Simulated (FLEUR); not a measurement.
# CsNiCl3: which magnetic order is lowest, part 2 of 2

A self-consistent run ends on one state, which hangs on the start. Several orders of CsNiCl3 are started in FLEUR and their energies compared.

FLEUR MaX-R8.1; PBE with U = 6 eV on Ni d; all-electron FLAPW, Dirac cores, scalar-relativistic bands.

So far. Step 2 (Order 1, typed as ferro ++): After 26 cycles the largest moment stands at 1.68 μB.

## (3) Start 2: antiferro +-

Another pattern of signs weighs the neighbour shells otherwise.

Input file inp.xml:

```
<?xml version="1.0" encoding="UTF-8" standalone="no"?>
<fleurInput fleurInputVersion="0.39">
   <comment>
      CsNiCl3
   </comment>
   <calculationSetup>
      <cutoffs Kmax="4.29" Gmax="12.9" GmaxXC="12.9" numbands="0"/>
      <scfLoop itmax="120" minDistance="0.0001" maxIterBroyd="15" imix="Anderson" alpha="0.05" precondParam="0.0" spinf="2.0" sdNocoIR="T"/>
      <coreElectrons ctail="T" frcor="F" kcrel="0" coretail_lmax="0"/>
      <xcFunctional name="pbe" relativisticCorrections="F"/>
      <magnetism jspins="2"/>
      <soc l_soc="F" theta="0.0" phi="0.0" spav="F"/>
      <expertModes spex="0" secvar="F"/>
      <geometryOptimization l_f="F" forcealpha="1.0" forcemix="BFGS" epsdisp="0.00001" epsforce="0.00001"/>
      <ldaU l_linMix="F" mixParam="0.05" spinf="1.0"/>
   </calculationSetup>
   <cell>
      <bzIntegration valenceElectrons="96.0" mode="hist" fermiSmearingEnergy="0.00183747">
         <kPointListSelection listName="default-1"/>
         <xi:include xmlns:xi="http://www.w3.org/2001/XInclude" href="kpts.xml"> </xi:include>
      </bzIntegration>
      <xi:include xmlns:xi="http://www.w3.org/2001/XInclude" href="sym.xml"> </xi:include>
      <bulkLattice scale="1.0">
         <bravaisMatrix>
            <row-1>   13.4520154179273046     0.0000000000188973     0.0000000000000000</row-1>
            <row-2>   -6.7260077089636523    11.6497870840208186     0.0000000000000000</row-2>
            <row-3>    0.0000000000000000     0.0000000000000000    11.1654468071990998</row-3>
         </bravaisMatrix>
      </bulkLattice>
   </cell>
   <atomSpecies>
      <species name="Cesium (Cs)" element="Cs" atomicNumber="55">
         <mtSphere radius="2.8" gridPoints="925" logIncrement="0.014"/>
         <atomicCutoffs lmax="10" lnonsphr="8"/>
         <electronConfig flipSpins="F">
            <coreConfig>(1s1/2) (2s1/2) (2p1/2) (2p3/2) (3s1/2) (3p1/2) (3p3/2) (4s1/2) (3d3/2) (3d5/2) (4p1/2) (4p3/2) (4d3/2) (4d5/2)</coreConfig>
            <valenceConfig>(5s1/2) (5p1/2) (5p3/2) (6s1/2)</valenceConfig>
            <stateOccupation state="(6s1/2)" spinUp="0.500000" spinDown="0.500000"/>
         </electronConfig>
         <energyParameters s="6" p="6" d="5" f="4"/>
         <lo type="SCLO" l="0" n="5" eDeriv="0"/>
         <lo type="SCLO" l="1" n="5" eDeriv="0"/>
      </species>
      <species name="Nickel (Ni2.002" element="Ni" atomicNumber="28">
         <mtSphere radius="2.69" gridPoints="889" logIncrement="0.014"/>
         <atomicCutoffs lmax="10" lnonsphr="8"/>
         <electronConfig flipSpins="F">
            <coreConfig>(1s1/2) (2s1/2) (2p1/2) (2p3/2)</coreConfig>
            <valenceConfig>(3s1/2) (3p1/2) (3p3/2) (4s1/2) (3d3/2) (3d5/2)</valenceConfig>
            <stateOccupation state="(3d3/2)" spinUp="2.0" spinDown="1.2"/>
            <stateOccupation state="(3d5/2)" spinUp="3.0" spinDown="1.8"/>
         </electronConfig>
         <energyParameters s="4" p="4" d="3" f="4"/>
         <ldaU l="2" U="6.0" J="0.0" l_amf="F"/>
         <lo type="SCLO" l="0" n="3" eDeriv="0"/>
         <lo type="SCLO" l="1" n="3" eDeriv="0"/>
      </species>
      <species name="Nickel (Ni-2.002" element="Ni" atomicNumber="28">
         <mtSphere radius="2.69" gridPoints="889" logIncrement="0.014"/>
         <atomicCutoffs lmax="10" lnonsphr="8"/>
         <electronConfig flipSpins="F">
            <coreConfig>(1s1/2) (2s1/2) (2p1/2) (2p3/2)</coreConfig>
            <valenceConfig>(3s1/2) (3p1/2) (3p3/2) (4s1/2) (3d3/2) (3d5/2)</valenceConfig>
            <stateOccupation state="(3d3/2)" spinUp="1.2" spinDown="2.0"/>
            <stateOccupation state="(3d5/2)" spinUp="1.8" spinDown="3.0"/>
         </electronConfig>
         <energyParameters s="4" p="4" d="3" f="4"/>
         <ldaU l="2" U="6.0" J="0.0" l_amf="F"/>
         <lo type="SCLO" l="0" n="3" eDeriv="0"/>
         <lo type="SCLO" l="1" n="3" eDeriv="0"/>
      </species>
      <species name="Chlorine (Cl)" element="Cl" atomicNumber="17">
         <mtSphere radius="1.75" gridPoints="579" logIncrement="0.02"/>
         <atomicCutoffs lmax="6" lnonsphr="4"/>
         <electronConfig flipSpins="F">
            <coreConfig>(1s1/2) (2s1/2) (2p1/2) (2p3/2)</coreConfig>
            <valenceConfig>(3s1/2) (3p1/2) (3p3/2)</valenceConfig>
            <stateOccupation state="(3p1/2)" spinUp="0.833333" spinDown="0.833333"/>
            <stateOccupation state="(3p3/2)" spinUp="1.666667" spinDown="1.666667"/>
         </electronConfig>
         <energyParameters s="3" p="3" d="3" f="4"/>
      </species>
   </atomSpecies>
   <atomGroups>
      <atomGroup species="Cesium (Cs)">
         <relPos label="                   1">1.000/3.000 -1.000/3.000 -1.000/4.000</relPos>
         <relPos label="                   2">-1.000/3.000 1.000/3.000 1.000/4.000</relPos>
         <force calculate="T" relaxXYZ="TTT"/>
      </atomGroup>
      <atomGroup species="Nickel (Ni2.002">
         <relPos label="                   3">.0000000000 .0000000000 .0000000000</relPos>
         <force calculate="T" relaxXYZ="TTT"/>
      </atomGroup>
      <atomGroup species="Nickel (Ni-2.002">
         <relPos label="                   4">.0000000000 .0000000000 1.000/2.000</relPos>
         <force calculate="T" relaxXYZ="TTT"/>
      </atomGroup>
      <atomGroup species="Chlorine (Cl)">
         <relPos label="                   5">.1543200000 .3086400000 1.000/4.000</relPos>
         <relPos label="                   6">-.1543200000 .1543200000 -1.000/4.000</relPos>
         <relPos label="                   7">-.3086400000 -.1543200000 1.000/4.000</relPos>
         <relPos label="                   8">-.1543200000 -.3086400000 -1.000/4.000</relPos>
         <relPos label="                   9">.1543200000 -.1543200000 1.000/4.000</relPos>
         <relPos label="                  10">.3086400000 .1543200000 -1.000/4.000</relPos>
         <force calculate="T" relaxXYZ="TTT"/>
      </atomGroup>
   </atomGroups>
   <output dos="F" band="F" slice="F">
      <bandDOS minEnergy="-.5*Htr" maxEnergy="0.5*Htr" sigma="0.015" storeEVData="T"/>
      <plotting iplot="0" polar="F">
         <plot TwoD="T" vec1="  1.0  0.0  0.0" vec2="  0.0  1.0  0.0" vec3="  0.0  0.0  1.0" zero="  0.0  0.0  0.0" file="plot"/>
      </plotting>
      <moessbauerParams electricFieldGradient="F" isomerShift="F" coreHyperfine="F" valenceHyperfine="F"/>
   </output>
</fleurInput>
```

Input file crystal.txt:

```
CsNiCl3
&input film=F cartesian=F /
7.11849999998  0.00000000001  0.00000000000
-3.55924999999  6.16480183682  0.00000000000
0.00000000000  0.00000000000  5.90850000000
1.8897261246
1.0 1.0 1.0

10
55 0.33333333333  0.66666666667  0.75000000000
55 0.66666666667  0.33333333333  0.25000000000
28 0.00000000000  0.00000000000  0.00000000000 : 2.002
28 0.00000000000  0.00000000000  0.50000000000 : -2.002
17 0.15432000000  0.30864000000  0.25000000000
17 0.84568000000  0.15432000000  0.75000000000
17 0.69136000000  0.84568000000  0.25000000000
17 0.84568000000  0.69136000000  0.75000000000
17 0.15432000000  0.84568000000  0.25000000000
17 0.30864000000  0.15432000000  0.75000000000

&kpt div1=4 div2=4 div3=4 gamma=T /
```

Launch:

```console
$ OMP_NUM_THREADS=1 inpgen -f crystal.txt > inpgen.log  # inp.xml is then edited as shown
$ OMP_NUM_THREADS=1 mpirun -n 4 fleur_MPI > fleur.log
```

Log:

```text
[banner, memory and clock lines left out]
Welcome to FLEUR        (www.flapw.de)
      MaX-Release 8.1          (www.max-centre.eu)

 ========== k-point set info ==========
 Selected k-point list: default-1
 k-point list type: mesh
 0 x 0 x 0
 Number of k points: 16

 ------------Calculation Setup---------------------------
 Number of PE/node        :            4
 Number of OMP-threads    :            1
 k-points in parallel     :            4
 pe's per k-point         :            1
 No of k-point loops      :            4
 Eigenvalue solver        :       lapack
 Number of basis functions:         2407
 Approximate size of matrices (H+S) per k-point:         0.086 GB
 no density matrix found ... skipping LDA+U
 Reset of history
 Iteration:     1   Distance:      12.77110525 me/bohr^3
 Iteration:     2   Distance:      12.49875392 me/bohr^3
 Iteration:     3   Distance:      11.97916224 me/bohr^3
 Iteration:     4   Distance:      10.78265348 me/bohr^3
 Iteration:     5   Distance:       3.14643075 me/bohr^3
 Iteration:     6   Distance:       2.40522535 me/bohr^3
 Iteration:     7   Distance:       0.63627366 me/bohr^3
 Iteration:     8   Distance:       0.73617964 me/bohr^3
 Iteration:     9   Distance:       0.52907115 me/bohr^3
 Iteration:    10   Distance:       0.26769366 me/bohr^3
 Iteration:    11   Distance:       0.09669499 me/bohr^3
 Iteration:    12   Distance:       0.04774071 me/bohr^3
 Iteration:    13   Distance:       0.01822329 me/bohr^3
 Iteration:    14   Distance:       0.00645350 me/bohr^3
 Iteration:    15   Distance:       0.00567674 me/bohr^3
 Iteration:    16   Distance:       0.00856227 me/bohr^3
 Iteration:    17   Distance:       0.00682132 me/bohr^3
 Iteration:    18   Distance:       0.00394177 me/bohr^3
 Iteration:    19   Distance:       0.00211735 me/bohr^3
 Iteration:    20   Distance:       0.00081609 me/bohr^3
 Iteration:    21   Distance:       0.00109112 me/bohr^3
 Iteration:    22   Distance:       0.00095346 me/bohr^3
 Iteration:    23   Distance:       0.00067868 me/bohr^3
 Iteration:    24   Distance:       0.00022033 me/bohr^3
 Iteration:    25   Distance:       0.00024301 me/bohr^3
 Iteration:    26   Distance:       0.00019288 me/bohr^3
 Iteration:    27   Distance:       0.00002296 me/bohr^3

 ********************************************************************
 Run finished successfully
 Stop message:
   all done
 ********************************************************************

--- out.xml (last complete iteration) ---
<iteration numberForCurrentRun="   27" overallNumber="   27">
         [... left out ...]
         <bandgap value="3.3378735298" units="eV"/>
         <sumValenceSingleParticleEnergies value="-49.1403948708" units="Htr"/>
         <FermiEnergy value="0.0949388315" units="Htr"/>
         <valenceDensity>
            <mtCharges spin="1">
               <mtCharge atomType="1" total="3.5136791" s="0.9525599" p="2.5411341" d="0.0164659" f="0.0030493"/>
               <mtCharge atomType="2" total="9.7038169" s="1.2499799" p="3.3225242" d="5.0517202" f="0.0566779"/>
               <mtCharge atomType="3" total="8.0285757" s="1.2427570" p="3.3185559" d="3.3880003" f="0.0568824"/>
               <mtCharge atomType="4" total="2.0764611" s="0.6715270" p="1.4000486" d="0.0044771" f="0.0003477"/>
            </mtCharges>
            <mtCharges spin="2">
               <mtCharge atomType="1" total="3.5136791" s="0.9525599" p="2.5411341" d="0.0164660" f="0.0030493"/>
               <mtCharge atomType="2" total="8.0285776" s="1.2427575" p="3.3185566" d="3.3880009" f="0.0568824"/>
               <mtCharge atomType="3" total="9.7038157" s="1.2499795" p="3.3225235" d="5.0517203" f="0.0566778"/>
               <mtCharge atomType="4" total="2.0764610" s="0.6715269" p="1.4000485" d="0.0044771" f="0.0003477"/>
            </mtCharges>
            <spinDependentCharge spin="1" total="48.0000000" interstitial="10.7814827" mtSpheres="37.2185173"/>
            <spinDependentCharge spin="2" total="48.0000000" interstitial="10.7814829" mtSpheres="37.2185171"/>
            <totalCharge value="96.0000000000"/>
         </valenceDensity>
         [... left out ...]
         <magneticMomentsInMTSpheres units="muBohr">
            <globalMagMoment atomType="1" vec="0.00000   0.00000   0.00000"/>
            <localMagMoment atomType="1" vec="0.00000   0.00000   0.00000"/>
            <globalMagMoment atomType="2" vec="0.00000   0.00000   1.67524"/>
            <localMagMoment atomType="2" vec="0.00000   0.00000   1.67524"/>
            <globalMagMoment atomType="3" vec="0.00000   0.00000  -1.67524"/>
            <localMagMoment atomType="3" vec="0.00000   0.00000  -1.67524"/>
            <globalMagMoment atomType="4" vec="0.00000   0.00000   0.00000"/>
            <localMagMoment atomType="4" vec="0.00000   0.00000   0.00000"/>
         </magneticMomentsInMTSpheres>
         [... left out ...]
         <totalEnergy value="   -21391.6071814164" units="Htr">
            <sumOfEigenvalues value="   -12871.2632727639">
               <coreElectrons value="-12822.1228778932"/>
               <valenceElectrons value="-49.1403948708"/>
            </sumOfEigenvalues>
            <densityCoulombPotentialIntegral value="-34448.5265105700"/>
            <densityEffectivePotentialIntegral value="-35336.0815334318"/>
            <chargeDenXCDenIntegral value="-682.0581902923"/>
            <FockExchangeEnergyValence value="0.0000000000"/>
            <FockExchangeEnergyCore value="0.0000000000"/>
         [... left out ...]
            <dftUCorrection value="-1.7893988628"/>
            <tkbTimesEntropy value="0.0000000000"/>
            <freeEnergy value="-21391.6071814164"/>
            <extrapolationTo0K value="-21391.6071814164"/>
         </totalEnergy>
         [... left out ...]
         <ldaUDensityMatrixConvergence>
            <distance spin="1" distance="0.000001"/>
            <distance spin="2" distance="0.000001"/>
         </ldaUDensityMatrixConvergence>
         <densityConvergence units="me/bohr^3">
            <chargeDensity spin="1" distance="0.0000129455"/>
            <chargeDensity spin="2" distance="0.0000129101"/>
            <overallChargeDensity distance="0.0000229601"/>
            <spinDensity distance="0.0000118891"/>
         </densityConvergence>
      </iteration>
```

The job ended after 21 min (4 MPI ranks of Arm Neoverse V1, shared host; peak memory 1.2 GiB; 85 min of CPU time).

Spin moment in the muffin-tin sphere by atom:

```
atom  spin moment in the muffin-tin sphere (μB)
 Cs1                                       0.00
 Cs2                                       0.00
 Ni3                                       1.68
 Ni4                                      -1.68
 Cl5                                       0.00
 Cl6                                       0.00
 Cl7                                       0.00
 Cl8                                       0.00
 Cl9                                       0.00
Cl10                                       0.00
```

Read from the output:

| Item | Value |
| --- | --- |
| free energy | -582095.2854 eV |
| program's band gap on this mesh (in a metal only a level spacing) | 3.338 eV |
| magnetization | 0 μB |
| final state | antiferromagnetic |

It lies 2.52 meV a seeded atom under the first start, and its largest moment is 1.68 μB against 1.68 μB.

## (4) Run 3 (no spin polarisation)

A spinless run shows what the cell costs with no moments; under a U that can hold a penalty on part-filled orbitals beside the lost exchange.

Changes to inp.xml since step 3:

```diff
@@ -10,3 +10,3 @@
       <xcFunctional name="pbe" relativisticCorrections="F"/>
-      <magnetism jspins="2"/>
+      <magnetism jspins="1"/>
       <soc l_soc="F" theta="0.0" phi="0.0" spav="F"/>
@@ -43,3 +43,3 @@
       </species>
-      <species name="Nickel (Ni2.002" element="Ni" atomicNumber="28">
+      <species name="Nickel (Ni)" element="Ni" atomicNumber="28">
          <mtSphere radius="2.69" gridPoints="889" logIncrement="0.014"/>
@@ -49,18 +49,4 @@
             <valenceConfig>(3s1/2) (3p1/2) (3p3/2) (4s1/2) (3d3/2) (3d5/2)</valenceConfig>
-            <stateOccupation state="(3d3/2)" spinUp="2.0" spinDown="1.2"/>
-            <stateOccupation state="(3d5/2)" spinUp="3.0" spinDown="1.8"/>
-         </electronConfig>
-         <energyParameters s="4" p="4" d="3" f="4"/>
-         <ldaU l="2" U="6.0" J="0.0" l_amf="F"/>
-         <lo type="SCLO" l="0" n="3" eDeriv="0"/>
-         <lo type="SCLO" l="1" n="3" eDeriv="0"/>
-      </species>
-      <species name="Nickel (Ni-2.002" element="Ni" atomicNumber="28">
-         <mtSphere radius="2.69" gridPoints="889" logIncrement="0.014"/>
-         <atomicCutoffs lmax="10" lnonsphr="8"/>
-         <electronConfig flipSpins="F">
-            <coreConfig>(1s1/2) (2s1/2) (2p1/2) (2p3/2)</coreConfig>
-            <valenceConfig>(3s1/2) (3p1/2) (3p3/2) (4s1/2) (3d3/2) (3d5/2)</valenceConfig>
-            <stateOccupation state="(3d3/2)" spinUp="1.2" spinDown="2.0"/>
-            <stateOccupation state="(3d5/2)" spinUp="1.8" spinDown="3.0"/>
+            <stateOccupation state="(3d3/2)" spinUp="1.600000" spinDown="1.600000"/>
+            <stateOccupation state="(3d5/2)" spinUp="2.400000" spinDown="2.400000"/>
          </electronConfig>
@@ -89,7 +75,4 @@
       </atomGroup>
-      <atomGroup species="Nickel (Ni2.002">
+      <atomGroup species="Nickel (Ni)">
          <relPos label="                   3">.0000000000 .0000000000 .0000000000</relPos>
-         <force calculate="T" relaxXYZ="TTT"/>
-      </atomGroup>
-      <atomGroup species="Nickel (Ni-2.002">
          <relPos label="                   4">.0000000000 .0000000000 1.000/2.000</relPos>
```

Changes to crystal.txt since step 3:

```diff
@@ -11,4 +11,4 @@
 55 0.66666666667  0.33333333333  0.25000000000
-28 0.00000000000  0.00000000000  0.00000000000 : 2.002
-28 0.00000000000  0.00000000000  0.50000000000 : -2.002
+28 0.00000000000  0.00000000000  0.00000000000
+28 0.00000000000  0.00000000000  0.50000000000
 17 0.15432000000  0.30864000000  0.25000000000
```

Log:

```text
[banner, memory and clock lines left out]
Welcome to FLEUR        (www.flapw.de)
      MaX-Release 8.1          (www.max-centre.eu)

 ========== k-point set info ==========
 Selected k-point list: default-1
 k-point list type: mesh
 4 x 4 x 4
 Number of k points: 12

 [... set-up left out ...]
 no density matrix found ... skipping LDA+U
 Reset of history
 Iteration:     1   Distance:      12.57599606 me/bohr^3
 Iteration:     2   Distance:      13.64762513 me/bohr^3
 Iteration:     3   Distance:      10.24130395 me/bohr^3
 Iteration:     4   Distance:       9.01423497 me/bohr^3
[...]
<sumOfEigenvalues value="   -12868.1443596918">
               <coreElectrons value="-12821.6335323929"/>
               <valenceElectrons value="-46.5108272989"/>
            </sumOfEigenvalues>
         [... left out ...]
            <freeEnergy value="-21391.4350356008"/>
            <extrapolationTo0K value="-21391.4328599192"/>
         </totalEnergy>
         [... left out ...]
         <ldaUDensityMatrixConvergence>
            <distance spin="1" distance="0.000009"/>
         </ldaUDensityMatrixConvergence>
         <densityConvergence units="me/bohr^3">
            <chargeDensity spin="1" distance="0.0000654408"/>
         </densityConvergence>
      </iteration>
```

Wall time 6.5 min (4 MPI ranks); peak memory 0.99 GiB; 26 min of CPU time.

Read from the output:

| Property | Result |
| --- | --- |
| free energy | -582090.6011 eV |
| program's band gap on this mesh (in a metal only a level spacing) | 0.002966 eV |
| final state | non-magnetic (no spin polarisation) |

It lies 2340 meV a seeded atom over the first start.

## (5) The states side by side

Free energies are divided by the number of seeded atoms.

Orders:

```
               start        final state  typed order kept  energy over the lowest (meV a seeded atom)  largest sphere moment (μB)  net moment (μB a primitive cell)  mesh matched  CPU time (s)
            ferro ++      ferromagnetic               yes                                       2.516                       1.676                                 4           yes          3693
        antiferro +-  antiferromagnetic               yes                                           0                       1.675                                 0           yes          5110
no spin polarisation       non-magnetic                 -                                        2342                           0                                 0           yes          1553
```

## (6) Outcome

```
lowest state found                                                       : antiferromagnetic (typed antiferro +-)
largest site spin moment                                                 : 1.68 μB
next finished state                                                      : ferromagnetic, 2.52 meV a seeded atom higher
spinless run over the lowest (under a U no clean measure of the moments) : 2342 meV a seeded atom
```

**Reading.** The lowest state found is antiferromagnetic, reached from the start antiferro +-, with moments up to 1.68 μB. The two lowest states lie so close that the mesh, the functional or spin–orbit coupling could swap them. Under a U a spinless run can be left with part-filled orbitals, which the U penalises, or fall into a low-spin state, so its energy is no clean measure of what the moments gain. This is the lowest of 3 finished starts, no proof of the ground state.

[Logs and program files are shortened in this print: banners, set-up blocks, solver, clock and traceback lines can be left out without a mark of their own.]

[Logs are printed without paths, hosts, clocks, repeated set-up lines and the standing remarks that a program may print on its own settings, such as how far it seeks lower states.]

[Hosts, paths, dates, database ids (printed as entryN), source tags and the programs' standing remarks are cut or masked in the printed files.]

[Where a cell is said to come from a database of computed structures, the database is the Materials Project.]
